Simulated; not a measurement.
# TmCu (Pm-3m): the cell at rest

Task: relax TmCu (Pm-3m) tightly.

Method: DFT LDA, scalar-relativistic, plane waves, PAW.

In doubt: a part-filled 4f shell, where there is one, can sit in one of many states (steps 2, 3, 4, 6), so energies may not be the lowest and differences between runs may mislead.

### Step 1. Set-up

It takes space group Pm-3m (No. 221, cubic). Conventional cell: a = 3.384 Å, b = 3.384 Å, c = 3.384 Å, α = 90.00°, β = 90.00°, γ = 90.00°. Tm has 8 Cu at 2.93 Å nearest. Cu has 8 Tm at 2.93 Å nearest. Farther neighbours are not listed.

### Step 2. A magnetic order at the starting cell, 2 atoms

Phonons depend on the magnetic state, so simple orders are compared first, at the starting cell. This run starts ferromagnetic.

input.yaml

```yaml
crystal:
  lattice:
    - [3.38448683, 0.0, 0.0]
    - [0.0, 3.38448683, 0.0]
    - [0.0, 0.0, 3.38448683]
  atoms:
    - { symbol: Tm, position: [0.5, 0.5, 0.5], spin: 2.0 }
    - { symbol: Cu, position: [0.0, 0.0, 0.0] }
kpoints:
  mp_grid: { grid: [8, 8, 8] }
hamiltonian:
  xc: lda
scf:
  occupations: { method: gaussian, width: 0.05 }
  max_iter: 100
output:
  forces: true
  stress: true
  eigenvalues: true
  populations: true
magnetization:
  spin_polarized: true
```

Started as:

```console
> dft run input.yaml --threads 4 --pin off --max-ram 14336MiB --backend cpu --events-out ev --progress --plain --runs-dir out
```

Numbers of over 12 decimals in the logs are rounded to 6 here.

The log of the run:

```text
[...]
k-point 2 ↑: bands = [... 17 lower, 13.4027, 13.5101, 13.5230, 13.5230, 15.1684, 15.9002, 18.4593, 18.4593, ... 2 higher]
  k-point 34 ↓: bands = [... 17 lower, 14.2757, 14.2757, 14.2757, 14.4867, 14.4867, 14.4867, 16.9418, 22.0399, ... 2 higher]
--- Löwdin populations: 2 sites ---
  site symbol       q [e]    m [muB]
     0     Tm     23.4801     1.2569
     1     Cu     18.4332    -0.0091
  spilling = 0.002064 (of n_electrons = 42.000000)
[key lines of the parts left out:]
SCF converged after 22 iterations
Magnetization: 1.2417 μB (21.6209 up, 20.3791 down)
Free energy (F): -19238.264991 eV
Fermi energy:    14.453304 eV
P = ⅓ Tr σ = -2.6622 GPa (-26.622 kbar)
```

Wall time 11 s (4 threads of Arm Neoverse N1, shared host); peak memory 0.38 GiB.

This step gave:

* magnetization: 1.242 μB
* absolute magnetization: 1.375 μB
* site moments: 1.303, -0.02909 μB
* pressure: -2.662 GPa
* volume per atom: 19.38 Å³
* gap on the k-mesh: 0 eV

The cell carries a net spin moment of 1.24 μB and an absolute one of 1.37 μB.

### Step 3. A magnetic order at the starting cell, 4 atoms

Phonons depend on the magnetic state, so simple orders are compared first, at the starting cell. This run starts antiferromagnetic, q = (0.5, 0.5, 0.5).

System of this step: TmCu (Pm-3m). The structure is cubic, space group Pm-3m (No. 221). The conventional cell has a = 3.384 Å, b = 3.384 Å, c = 3.384 Å, α = 90.00°, β = 90.00°, γ = 90.00°. Nearest to Tm lie 8 Cu at 2.93 Å. Cu has 8 Tm at 2.93 Å nearest. Farther neighbours are not listed.

input.yaml, the sections that differ from step 2:

```yaml
crystal:
  lattice:
    - [3.38448683, 3.38448683, 0.0]
    - [3.38448683, 0.0, 3.38448683]
    - [3.38448683, 0.0, -3.38448683]
  atoms:
    - { symbol: Tm, position: [0.5, 0.25, 0.75], spin: 2.0 }
    - { symbol: Tm, position: [0.5, 0.75, 0.25], spin: -2.0 }
    - { symbol: Cu, position: [0.0, 0.0, 0.0] }
    - { symbol: Cu, position: [0.0, 0.5, 0.5] }
# kpoints, hamiltonian, scf, output, magnetization: as in step 2
```

The log of the run:

```text
[...]
Crystal: 4 atoms, lattice volume = 77.537 Å³
Basis set: ecut = 420 eV, 1459 PW (Γ)
Bands: 53, of which v1, the nominal top of the filled ones, is band 42 counted from 1 (41 counted from 0)
Symmetry: 48 space group operations
[...]
k-points: 29 of 512
[...]
Starting moments: Σ|m| = 4 μB on 2 of 4 sites
[...]
k-point 28 ↓: bands = [... 38 lower, 14.3162, 14.3572, 14.3572, 14.4444, 14.4444, 14.5049, 16.5333, 16.5333, ... 7 higher]
--- Löwdin populations: 4 sites ---
  site symbol       q [e]    m [muB]
     0     Tm     23.4884     1.2883
     1     Tm     23.4884    -1.2883
     2     Cu     18.4239    -0.0000
     3     Cu     18.4239    -0.0000
  spilling = 0.002089 (of n_electrons = 84.000000)
[key lines of the parts left out:]
SCF converged after 31 iterations
Magnetization: -0.0000 μB (42.0000 up, 42.0000 down)
Free energy (F): -38476.542147 eV
Fermi energy:    14.469199 eV
P = ⅓ Tr σ = -2.9007 GPa (-29.007 kbar)
```

It took 46 s on 4 threads; peak memory 0.52 GiB.

Numbers from this step:

```
absolute magnetization : 2.675 μB
site moments           : 1.323, -1.323, 4.84e-8, 4.84e-8 μB
pressure               : -2.901 GPa
```

The cell carries a net spin moment of 0.00 μB and an absolute one of 2.67 μB, so the moments cancel.

### Step 4. A magnetic order at the starting cell, 4 atoms (run 2)

Phonons depend on the magnetic state, so simple orders are compared first, at the starting cell. This run starts antiferromagnetic, q = (0, 0, 0.5).

input.yaml, the sections that differ from step 3:

```yaml
crystal:
  lattice:
    - [3.38448683, 0.0, 0.0]
    - [0.0, 3.38448683, 0.0]
    - [0.0, 0.0, 6.76897366]
  atoms:
    - { symbol: Tm, position: [0.5, 0.5, 0.25], spin: 2.0 }
    - { symbol: Tm, position: [0.5, 0.5, 0.75], spin: -2.0 }
    - { symbol: Cu, position: [0.0, 0.0, 0.0] }
    - { symbol: Cu, position: [0.0, 0.0, 0.5] }
kpoints:
  mp_grid: { grid: [8, 8, 4] }
# hamiltonian, scf, output, magnetization: as in step 3
```

The log of the run:

```text
[...]
Crystal: 4 atoms, lattice volume = 77.537 Å³
Basis set: ecut = 420 eV, 1495 PW (Γ)
Bands: 53, of which v1, the nominal top of the filled ones, is band 42 counted from 1 (41 counted from 0)
Symmetry: 16 space group operations
[...]
k-points: 45 of 256
[...]
Starting moments: Σ|m| = 4 μB on 2 of 4 sites
[...]
k-point 44 ↓: bands = [... 38 lower, 14.2689, 14.2689, 14.2791, 14.3512, 14.3512, 14.4829, 14.7036, 14.7036, ... 7 higher]
--- Löwdin populations: 4 sites ---
  site symbol       q [e]    m [muB]
     0     Tm     23.4816     1.2657
     1     Tm     23.4817    -1.2656
     2     Cu     18.4318     0.0000
     3     Cu     18.4318     0.0000
  spilling = 0.002062 (of n_electrons = 84.000000)
[key lines of the parts left out:]
SCF converged after 34 iterations
Magnetization: 0.0001 μB (42.0000 up, 42.0000 down)
Free energy (F): -38476.551420 eV
Fermi energy:    14.428835 eV
P = ⅓ Tr σ = -2.8745 GPa (-28.745 kbar)
```

Wall time 58 s (4 threads); peak memory 0.61 GiB.

The cell carries a net spin moment of 0.00 μB and an absolute one of 2.71 μB, so the moments cancel.

### Step 5. The orders compared

An antiferromagnetic start is carried into the relaxation if it ends more than 3 meV per atom below the ferromagnetic start.

This step gave:

```
start carried on : antiferromagnetic, q = (0, 0, 0.5)
```

Orders, by row:

```tsv
starting order	atoms	energy from the first start (meV/atom)	largest moment (μB)	gap on mesh (eV)	net moment of the cell (μB)	order kept
ferromagnetic	2	0	1.3	0	1.24	yes
antiferromagnetic, q = (0.5, 0.5, 0.5)	4	-2.8	1.32	0	0	yes
antiferromagnetic, q = (0, 0, 0.5)	4	-5.8	1.32	0	0	yes
```

The start carried on is the antiferromagnetic, q = (0, 0, 0.5) one.

### Step 6. A coarse first look

A quick single point on a coarse mesh tells whether the cell has a gap and how far it is from rest, which sets the k mesh and smearing that follow.

input.yaml: that of step 4 with these lines changed.

```diff
@@ -11,3 +11,3 @@
 kpoints:
-  mp_grid: { grid: [8, 8, 4] }
+  mp_grid: { grid: [6, 6, 4] }
 hamiltonian:
@@ -15,4 +15,4 @@
 scf:
-  occupations: { method: gaussian, width: 0.05 }
-  max_iter: 100
+  occupations: { method: gaussian, width: 0.1 }
+  lower_state_search: "off"
 output:
```

The log of the run:

```text
[...]
Crystal: 4 atoms, lattice volume = 77.537 Å³
Basis set: ecut = 420 eV, 1495 PW (Γ)
Bands: 53, of which v1, the nominal top of the filled ones, is band 42 counted from 1 (41 counted from 0)
Symmetry: 16 space group operations
[...]
k-points: 30 of 144
[...]
Starting moments: Σ|m| = 4 μB on 2 of 4 sites
[...]
k-point 29 ↓: bands = [... 38 lower, 14.3063, 14.3063, 14.3133, 14.3552, 14.3552, 14.4958, 14.7221, 14.7221, ... 7 higher]
--- Löwdin populations: 4 sites ---
  site symbol       q [e]    m [muB]
     0     Tm     23.4846     1.2492
     1     Tm     23.4846    -1.2492
     2     Cu     18.4279    -0.0000
     3     Cu     18.4279    -0.0000
  spilling = 0.002083 (of n_electrons = 84.000000)
[key lines of the parts left out:]
SCF converged after 31 iterations
Magnetization: 0.0000 μB (42.0000 up, 42.0000 down)
Free energy (F): -38476.558885 eV
Fermi energy:    14.476285 eV
P = ⅓ Tr σ = -2.8027 GPa (-28.027 kbar)
```

Elapsed: 11 s, on 4 threads; peak memory 0.51 GiB; 40 s of CPU time.

This step gave:

```yaml
absolute_magnetization: 2.666 μB
site_moments: 1.304, -1.304, -2.05e-18, 5.91e-19 μB
pressure: -2.803 GPa
```

The coarse mesh shows no gap and a pressure of -2.8 GPa.

[end of part 1 of 2]

[Logs are printed without paths, hosts, clocks, repeated set-up lines and the standing remarks that a program may print on its own settings, such as how far it seeks lower states.]

[Hosts, paths, dates, database ids (printed as entryN), source tags and the programs' standing remarks are cut or masked in the printed files.]
